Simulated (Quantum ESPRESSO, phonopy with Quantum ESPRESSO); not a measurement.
# Grüneisen parameters and expansion of CaF2 (Fm-3m), part 6 of 8

Wanted: mode Grüneisen parameters of CaF2 and a free-energy fit over volumes.

Experimental results on record:
- heat capacity C_P per formula unit 68.7 J/mol/K near room temperature (given in “High-Throughput Prediction of Finite-Temperature Properties using the Quasi-Harmonic Approximation”, 2016, arXiv:1603.06924)

Quantum ESPRESSO 7.5; DFT LDA, scalar-relativistic, plane waves, GBRV ultrasoft pseudopotentials.

So far. Step 5 (Zone-centre response): The Born charges sum to zero within 0.0011 e; the rest is removed before use. Acoustic frequencies in this log differ from zero by the error of the sum rule, which ph.x does not impose. Step 6 (Forces on a displaced cell): At this level the gap is 7.35 eV on the k-mesh of the self-consistent run, which can miss the band edges.

## 8. Phonons, V/V0 1

This step: DFT LDA, scalar-relativistic, plane waves, GBRV ultrasoft pseudopotentials (phonopy with Quantum ESPRESSO 4.10.0 / 7.5).

It took 3.7 min on 8 threads of Intel Xeon at 2.70GHz, shared host.

Numbers from this step:

* point group: m-3m
* highest frequency: 487.4 cm⁻¹
* Debye temperature from the second moment: 525 K
* lowest frequency on the path: 0 cm⁻¹
* zero-point energy: 0.1507 eV/cell

Phonopy, LO-TO term from ph.x's tensors. Phonon branches along the path, in cm⁻¹:

```csv
point,branch 1,branch 2,branch 3,branch 4,branch 5,branch 6,branch 7,branch 8,branch 9
Γ,0,0,0,279,279,339,339,339,487
halfway,118,118,212,251,251,268,349,349,460
X,160,198,198,202,202,335,351,351,405
halfway,164,196,208,211,215,326,348,349,401
U,174,189,224,231,251,303,341,346,389
jump to K,174,189,224,231,251,303,341,346,389
halfway,131,131,206,250,299,301,317,347,433
Γ,0,0,0,279,279,339,339,339,487
halfway,106,106,177,281,281,325,325,328,447
L,146,146,276,294,294,302,302,350,354
halfway,171,195,220,249,294,304,305,362,370
W,180,191,214,259,259,300,300,374,376
halfway,168,198,206,219,231,318,336,357,396
X,160,198,198,202,202,335,351,351,405
```

The phonon branches as a text plot (rows in cm⁻¹):

```
    477 |*****                     ********
    457 |     **                 **        *
    437 |       ***             *           *
    416 |          **                        **
    396 |            ******   **               *            *****
    376 |                  ***                  *     ******
    355 |    ********************                ******     *****
    335 |****        *** ***     ************   *            ****
    315 |  **      **   **  *******          **** *****    ****
    294 |    *    *       ***********          **************
    274 |**** **           *****   ************ *****   **
    254 |    *****        * **  ***            *    *********
    234 |       ***      *******                     *      **
    213 |     **   ** ****      *            **       ** ********
    193 |         *********                           ***********
    173 |    *    ***  *******              *       **** ******
    152 |       **   **       ** **             ******         **
    132 |                       *          * ***
    112 |  ** **                 ****       *
     91 |    *                   **      ***
     71 |  **                      **
     51 | *                          *  ***
     30 | *                          *  *
     10 |*                            **
         Γ           X  U|K            Γ         L        W     X
```

Harmonic. Thermo, by row:

```csv
T (K),F_vib (meV/atom),S (J/mol-atom/K),C_V (J/mol-atom/K)
0,50.22,0,0
50,50.15,0.588,1.91
100,49.08,4,8.98
150,45.77,8.82,14.75
200,39.95,13.58,18.21
250,31.78,17.89,20.27
300,21.5,21.7,21.54
350,9.36,25.09,22.36
400,-4.44,28.11,22.93
450,-19.73,30.84,23.33
500,-36.36,33.31,23.62
550,-54.22,35.58,23.84
600,-73.2,37.66,24.01
650,-93.22,39.59,24.15
700,-114.2,41.38,24.25
750,-136.1,43.06,24.34
800,-158.8,44.63,24.41
850,-182.3,46.11,24.47
900,-206.6,47.51,24.52
950,-231.6,48.84,24.56
1000,-257.2,50.1,24.6
```

Phonopy on the run's constants, 19x19x19 mesh, Gaussian sigma 3.7 cm⁻¹. The modes by wavenumber; read off at these points; values in 1/cm⁻¹/cell:

```csv
wavenumber (cm⁻¹),Ca,F
-10.0,0,0
0.0,2.0e-5,2.0e-5
10.0,0,0
20.0,8.6e-5,7.6e-5
30.0,1.3e-4,1.3e-4
40.0,4.0e-4,3.6e-4
50.0,4.7e-4,4.3e-4
60.0,8.4e-4,7.4e-4
70.0,0.00107,9.3e-4
80.0,0.00177,0.00148
90.0,0.00184,0.00151
100.0,0.00318,0.00246
110.0,0.00351,0.00268
120.0,0.00458,0.00320
130.0,0.00737,0.00499
140.0,0.00939,0.00552
150.0,0.0137,0.00747
160.0,0.0151,0.00965
163.6,0.0155,0.0113
170.0,0.0151,0.0138
180.0,0.0152,0.0224
183.2,0.0152,0.0238
190.0,0.0137,0.0204
200.0,0.00937,0.0155
210.0,0.00628,0.0130
220.0,0.00584,0.0150
230.0,0.0102,0.0204
240.0,0.0139,0.0216
250.0,0.0159,0.0252
252.0,0.0159,0.0256
260.0,0.0138,0.0246
270.0,0.0152,0.0237
280.0,0.0149,0.0235
290.0,0.0197,0.0245
294.6,0.0209,0.0227
300.0,0.0170,0.0227
310.0,0.00981,0.0256
320.0,0.00566,0.0240
330.0,0.00334,0.0272
340.0,0.00235,0.0411
347.0,0.00308,0.0503
350.0,0.00325,0.0495
360.0,0.00167,0.0250
370.0,0.00121,0.0127
380.0,0.00198,0.0161
390.0,0.00229,0.0125
400.0,0.00250,0.0105
410.0,0.00261,0.00740
420.0,0.00271,0.00546
430.0,0.00249,0.00422
440.0,0.00231,0.00345
450.0,0.00211,0.00282
460.0,0.00177,0.00219
470.0,0.00138,0.00159
480.0,8.4e-4,9.3e-4
490.0,1.1e-4,1.3e-4
500.0,0,0
```

No LO-TO term. Modes at Γ, with each element's share of the kinetic energy:

```csv
mode,frequency (cm⁻¹),symmetry,Ca %,F %
1,0.0,T1u,51,49
2,0.0,T1u,51,49
3,0.0,T1u,51,49
4,278.9,T1u,49,51
5,278.9,T1u,49,51
6,278.9,T1u,49,51
7,339.2,T2g,0,100
8,339.2,T2g,0,100
9,339.2,T2g,0,100
```

Displacements in mode 4 (278.9 cm⁻¹), the largest set to 1:
```
Ca1  0.95 -0.14 -0.17
F2  -1.00  0.14  0.18
F3  -1.00  0.14  0.18
```

Displacements in mode 8 (339.2 cm⁻¹), the largest set to 1:
```
Ca1  0.00  0.00  0.00
F2   1.00  0.04  0.22
F3  -1.00 -0.04 -0.22
```

No mode is imaginary beyond numerical noise along the path.

The time given is that of the 2 pw.x runs on displaced cells behind this step.

## 9. Self-consistent run, V/V0 1.015

A tight ground state at this cell gives the energy of this member; its pressure is the stress at this cutoff, which can carry an offset from the finite basis.

This step: DFT LDA, scalar-relativistic, plane waves, GBRV ultrasoft pseudopotentials (Quantum ESPRESSO 7.5).

System of this step: CaF2. Symmetry: Fm-3m, No. 225, cubic system. Conventional cell: a = 5.353 Å, b = 5.353 Å, c = 5.353 Å, α = 90.00°, β = 90.00°, γ = 90.00°. Ca has 8 F at 2.32 Å nearest. Nearest to F lie 4 Ca at 2.32 Å. Farther neighbours and most contacts between anions are not listed.

scf.in

```
&control
   calculation = 'scf'
   prefix = 'x'
   outdir = './tmp'
   pseudo_dir = './pseudo'
   tprnfor = .true.
   tstress = .true.
/
&system
   ibrav = 0
   nat = 3
   ntyp = 2
   ecutwfc = 45.0
   ecutrho = 270.0
   occupations = 'fixed'
   nbnd = 14
/
&electrons
   conv_thr = 1.0d-12
   mixing_beta = 0.7
   electron_maxstep = 100
/
ATOMIC_SPECIES
 Ca     40.0780  Ca.upf
 F      18.9984  F.upf
CELL_PARAMETERS angstrom
     0.000000000    2.676279475    2.676279475
     2.676279475    0.000000000    2.676279475
     2.676279475    2.676279475    0.000000000
ATOMIC_POSITIONS crystal
 Ca     0.000000000   0.000000000   0.000000000
 F      0.250000000   0.250000000   0.250000000
 F      0.750000000   0.750000000   0.750000000
K_POINTS automatic
 8 8 8 0 0 0
```

Command:

```sh
$ OMP_NUM_THREADS=1 mpirun -n 8 pw.x -nk 8 -in scf.in > scf.out
```

The program printed:

```text
[banner, memory and clock lines left out]
Program PWSCF v.7.5

     Message from routine setup:
     using ibrav=0 with symmetry is DISCOURAGED, use correct ibrav instead

     G-vector sticks info

     bravais-lattice index     =            0
     lattice parameter (alat)  =       7.1523  a.u.
     unit-cell volume          =     258.7146 (a.u.)^3
     number of atoms/cell      =            3
     number of atomic types    =            2
     number of electrons       =        24.00
[...]
atom    3 type  2   force =     0.00000000   -0.00000000    0.00000000

     Total force =     0.000000     Total SCF correction =     0.000000

     Computing stress (Cartesian axis) and pressure

          total   stress  (Ry/bohr**3)                   (kbar)     P=      -14.71
[...]
-0.00000000  -0.00010001  -0.00000000           -0.00      -14.71       -0.00
  -0.00000000  -0.00000000  -0.00010001           -0.00       -0.00      -14.71

     XML data file, charge density, pseudopotentials, collected wavefunctions
[key lines of the parts left out:]
!    total energy              =    -172.59418508 Ry
convergence has been achieved in  11 iterations
```

Elapsed: 5.3 s, on 8 MPI ranks.

At this level the gap is 7.26 eV on the k-mesh of the self-consistent run, which can miss the band edges.

## 10. Born charges and dielectric tensor

In a polar crystal the Born charges and ε∞ give the long-range dipole term that a finite supercell misses. They are those of this k-mesh and were not tested on a denser one; where the gap is small they converge slowly, and the LO modes with them.

ph.in

```
phonons
&inputph
   prefix = 'x'
   outdir = './tmp'
   fildyn = 'x.dyn'
   tr2_ph = 1.0d-18
   epsil = .true.
/
0.000000000 0.000000000 0.000000000
```

scf.in is that of step 9.

Command:

```sh
$ OMP_NUM_THREADS=1 mpirun -n 8 ph.x -nk 8 -in ph.in > ph.out
```

The program printed:

```text
[banner, memory and clock lines left out]
Program PHONON v.7.5

     ./tmp/x.save/

     IMPORTANT: XC functional enforced from input :
     Exchange-correlation= PZ
                           (   1   1   0   0   0   0   0)
     Any further DFT definition will be discarded
     Please, verify this is what you really want

     G-vector sticks info

     Check: negative core charge=   -0.000002
     Reading collected, re-writing distributed wavefunctions in ./tmp/

     Number and degeneracy of irreps per q-point
       N         xq(1)         xq(2)         xq(3)   N irreps
[...]
freq (    1) =      -0.418903 [THz] =     -13.973092 [cm-1]
     freq (    2) =      -0.418903 [THz] =     -13.973092 [cm-1]
     freq (    3) =      -0.418903 [THz] =     -13.973092 [cm-1]
[...]
freq (    8) =       9.906526 [THz] =     330.446144 [cm-1]
     freq (    9) =       9.906526 [THz] =     330.446144 [cm-1]
 **************************************************************************

     Mode symmetry, O_h (m-3m)  point group:

     freq (   1-   3) =        -14.0  [cm-1]   --> T_1u G_15  G_4- I
     freq (   4-   6) =        267.7  [cm-1]   --> T_1u G_15  G_4- I
     freq (   7-   9) =        330.4  [cm-1]   --> T_2g G_25' G_5+ R
```

Run time: 69 s. Hardware: 8 MPI ranks.

The Born charges sum to zero within 0.0011 e; the rest is removed before use. Acoustic frequencies in this log differ from zero by the error of the sum rule, which ph.x does not impose.

## 11. Forces on a displaced cell

One atom (for the harmonic constants) or a pair of atoms (for the cubic ones) is moved by a few hundredths of an ångström; the forces on all atoms give a column of force constants. The threshold is tight because the forces are small.

System of this step: CaF2. Symmetry: Imm2, No. 44, orthorhombic system. The conventional cell has a = 7.570 Å, b = 10.705 Å, c = 7.570 Å, α = 90.00°, β = 90.00°, γ = 90.00°. Nearest to Ca lie 8 F at 2.30 to 2.33 Å. Nearest to Ca lie 8 F at 2.32 Å. Ca has 8 F at 2.32 Å nearest. Nearest to F lie 4 Ca at 2.30 to 2.32 Å. Farther neighbours and most contacts between anions are not listed.

disp-00001.in

```
&control
   calculation = 'scf'
   prefix = 'x'
   outdir = './tmp'
   pseudo_dir = './pseudo'
   tprnfor = .true.
   disk_io = 'none'
/
&system
   ibrav = 0
   nat = 24
   ntyp = 2
   ecutwfc = 45.0
   ecutrho = 270.0
   occupations = 'fixed'
   nbnd = 98
/
&electrons
   conv_thr = 1.0d-11
   mixing_beta = 0.7
   electron_maxstep = 100
/
ATOMIC_SPECIES
 Ca     40.0780  Ca.upf
 F      18.9984  F.upf
CELL_PARAMETERS angstrom
     0.000000000    5.352558951    5.352558951
     5.352558951    0.000000000    5.352558951
     5.352558951    5.352558951    0.000000000
ATOMIC_POSITIONS crystal
 Ca     0.002642126   0.000000000   0.000000000
 Ca     0.500000000   0.000000000   0.000000000
 Ca     0.000000000   0.500000000   0.000000000
 Ca     0.500000000   0.500000000   0.000000000
 Ca     0.000000000   0.000000000   0.500000000
 Ca     0.500000000   0.000000000   0.500000000
 Ca     0.000000000   0.500000000   0.500000000
 Ca     0.500000000   0.500000000   0.500000000
 F      0.125000000   0.125000000   0.125000000
 F      0.625000000   0.125000000   0.125000000
 F      0.125000000   0.625000000   0.125000000
 F      0.625000000   0.625000000   0.125000000
 F      0.125000000   0.125000000   0.625000000
 F      0.625000000   0.125000000   0.625000000
 F      0.125000000   0.625000000   0.625000000
 F      0.625000000   0.625000000   0.625000000
 F      0.375000000   0.375000000   0.375000000
 F      0.875000000   0.375000000   0.375000000
 F      0.375000000   0.875000000   0.375000000
 F      0.875000000   0.875000000   0.375000000
 F      0.375000000   0.375000000   0.875000000
 F      0.875000000   0.375000000   0.875000000
 F      0.375000000   0.875000000   0.875000000
 F      0.875000000   0.875000000   0.875000000
K_POINTS automatic
 3 3 3 0 0 0
```

Command:

```sh
$ OMP_NUM_THREADS=1 mpirun -n 4 pw.x -nk 4 -in disp-00001.in > disp-00001.out
```

The program printed:

```text
[banner, memory and clock lines left out]
Program PWSCF v.7.5

     Message from routine setup:
     using ibrav=0 with symmetry is DISCOURAGED, use correct ibrav instead

     G-vector sticks info

     bravais-lattice index     =            0
     lattice parameter (alat)  =      14.3046  a.u.
     unit-cell volume          =    2069.7170 (a.u.)^3
     number of atoms/cell      =           24
     number of atomic types    =            2
     number of electrons       =       192.00
[...]
atom    1 type  1   force =     0.00000000   -0.00471215   -0.00471215
     atom    2 type  1   force =     0.00000000    0.00161314    0.00161314
     atom    3 type  1   force =     0.00087282   -0.00057284    0.00074016
[...]
atom   23 type  2   force =    -0.00025230    0.00059698    0.00059698
     atom   24 type  2   force =     0.00015885    0.00050079    0.00050079

     Total force =     0.007756     Total SCF correction =     0.000001
     Message from routine punch:
     Nothing written, as per user request (disk_io='none')
[key lines of the parts left out:]
!    total energy              =   -1380.75339260 Ry
convergence has been achieved in  14 iterations
```

Run time: 2.3 min. Hardware: 4 MPI ranks.

## 12. Lattice dynamics at this volume, V/V0 1.015

This step: DFT LDA, scalar-relativistic, plane waves, GBRV ultrasoft pseudopotentials (phonopy with Quantum ESPRESSO 4.10.0 / 7.5).

Run time: 3.3 min. Hardware: 8 threads; 22 min of CPU time.

Phonopy, LO-TO term from ph.x's tensors. Phonon branches along the path, in cm⁻¹:

```csv
point,branch 1,branch 2,branch 3,branch 4,branch 5,branch 6,branch 7,branch 8,branch 9
Γ,0,0,0,268,268,331,331,331,479
halfway,115,115,208,242,242,260,339,339,452
X,151,194,194,195,195,329,341,341,398
halfway,156,193,200,203,211,320,338,340,393
U,166,186,216,224,245,296,331,338,381
jump to K,166,186,216,224,245,296,331,338,381
halfway,128,130,200,242,290,291,307,339,426
Γ,0,0,0,268,268,331,331,331,479
halfway,104,104,171,271,271,317,317,321,439
L,145,145,265,286,286,292,292,342,351
halfway,168,192,212,241,284,294,298,355,362
W,172,183,209,257,257,289,289,365,368
halfway,160,190,202,215,223,311,326,348,388
X,151,194,194,195,195,329,341,341,398
```

The phonon branches as a text plot (rows in cm⁻¹):

```
    469 |*****                     ********
    449 |     **                 **        *
    429 |       ***             *           *
    409 |          **                        **
    389 |            ******   **               *             ****
    369 |                  ***                  *     *******
    349 |       ********   *****                 *******    *****
    329 |*******     *******    *************   *            ****
    309 |  **      **   **  *******         ****    **      ***
    289 |    *    *       *   *****             *************
    269 |**** **           *****   ************* ****   **
    250 |    *****        * **  *****           * ***********
    230 |       ***      *******               *     *      **
    210 |     **   **  ****     *            **       *  *******
    190 |         *  ******                           ***********
    170 |    *    ***    *****              *       **** ****
    150 |            ****     ** **             ******       ****
    130 |       **              *          * ***
    110 |  ** **                 ****       *
     90 |    *                   **      ***
     70 |                          **
     50 | ***                        *  ***
     30 | *                          *  *
     10 |*                            **
         Γ           X  U|K            Γ         L        W     X
```

No mode is imaginary beyond numerical noise along the path. The highest zone-centre mode (no LO–TO term) moved by -2.4 % for a volume change of +1.5 %.

The time given is that of the 2 pw.x runs on displaced cells behind this step.

## 13. Ground state at this cell, V/V0 0.985

A tight ground state at this cell gives the energy of this member; its pressure is the stress at this cutoff, which can carry an offset from the finite basis.

This step: DFT LDA, scalar-relativistic, plane waves, GBRV ultrasoft pseudopotentials (Quantum ESPRESSO 7.5).

System of this step: CaF2. Symmetry: Fm-3m, No. 225, cubic system. The conventional cell has a = 5.299 Å, b = 5.299 Å, c = 5.299 Å, α = 90.00°, β = 90.00°, γ = 90.00°. Nearest to Ca lie 8 F at 2.29 Å. Nearest to F lie 4 Ca at 2.29 Å. Farther neighbours and most contacts between anions are not listed.

scf.in: that of step 10 with these lines changed.

```diff
@@ -26,5 +26,5 @@
 CELL_PARAMETERS angstrom
-     0.000000000    2.676279475    2.676279475
-     2.676279475    0.000000000    2.676279475
-     2.676279475    2.676279475    0.000000000
+     0.000000000    2.649648062    2.649648062
+     2.649648062    0.000000000    2.649648062
+     2.649648062    2.649648062    0.000000000
 ATOMIC_POSITIONS crystal
```

Command:

```sh
$ OMP_NUM_THREADS=1 mpirun -n 8 pw.x -nk 8 -in scf.in > scf.out
```

The program printed:

```text
[banner, memory and clock lines left out]
Program PWSCF v.7.5

     Message from routine setup:
     using ibrav=0 with symmetry is DISCOURAGED, use correct ibrav instead

     G-vector sticks info

     bravais-lattice index     =            0
     lattice parameter (alat)  =       7.0811  a.u.
     unit-cell volume          =     251.0679 (a.u.)^3
     number of atoms/cell      =            3
     number of atomic types    =            2
     number of electrons       =        24.00
[...]
atom    3 type  2   force =     0.00000000   -0.00000000   -0.00000000

     Total force =     0.000000     Total SCF correction =     0.000000

     Computing stress (Cartesian axis) and pressure

          total   stress  (Ry/bohr**3)                   (kbar)     P=       15.80
[...]
0.00000000   0.00010743   0.00000000            0.00       15.80        0.00
  -0.00000000   0.00000000   0.00010743           -0.00        0.00       15.80

     XML data file, charge density, pseudopotentials, collected wavefunctions
[key lines of the parts left out:]
!    total energy              =    -172.59415699 Ry
convergence has been achieved in  12 iterations
```

Run time: 4.8 s. Hardware: 8 MPI ranks; 35 s of CPU time.

The run ends at a pressure of 1.58 GPa.

## 14. Zone-centre response

In a polar crystal the Born charges and ε∞ give the long-range dipole term that a finite supercell misses. They are those of this k-mesh and were not tested on a denser one; where the gap is small they converge slowly, and the LO modes with them.

ph.in is that of step 10.

scf.in is that of step 13.

Command:

```sh
$ OMP_NUM_THREADS=1 mpirun -n 8 ph.x -nk 8 -in ph.in > ph.out
```

The program printed:

```text
[banner, memory and clock lines left out]
Program PHONON v.7.5

     ./tmp/x.save/

     IMPORTANT: XC functional enforced from input :
     Exchange-correlation= PZ
                           (   1   1   0   0   0   0   0)
     Any further DFT definition will be discarded
     Please, verify this is what you really want

     G-vector sticks info

     Check: negative core charge=   -0.000002
     Reading collected, re-writing distributed wavefunctions in ./tmp/

     Number and degeneracy of irreps per q-point
       N         xq(1)         xq(2)         xq(3)   N irreps
[...]
freq (    1) =      -0.321771 [THz] =     -10.733114 [cm-1]
     freq (    2) =      -0.321771 [THz] =     -10.733114 [cm-1]
     freq (    3) =      -0.321771 [THz] =     -10.733114 [cm-1]
[...]
freq (    8) =      10.413074 [THz] =     347.342759 [cm-1]
     freq (    9) =      10.413074 [THz] =     347.342759 [cm-1]
 **************************************************************************

     Mode symmetry, O_h (m-3m)  point group:

     freq (   1-   3) =        -10.7  [cm-1]   --> T_1u G_15  G_4- I
     freq (   4-   6) =        289.4  [cm-1]   --> T_1u G_15  G_4- I
     freq (   7-   9) =        347.3  [cm-1]   --> T_2g G_25' G_5+ R
```

The job ended after 46 s (8 MPI ranks; 6.1 min of CPU time).

The Born charges sum to zero within 0.0011 e; the rest is removed before use. Acoustic frequencies in this log differ from zero by the error of the sum rule, which ph.x does not impose.

(Part 6 of 8 ends here.)

[Logs are printed without paths, hosts, clocks, repeated set-up lines and the standing remarks that a program may print on its own settings, such as how far it seeks lower states.]

[Hosts, paths, dates, database ids (printed as entryN), source tags and the programs' standing remarks are cut or masked in the printed files.]

[A step with changed settings may run another functional than the one named; its input shows which.]

[Of the runs on displaced cells, only some may be shown.]
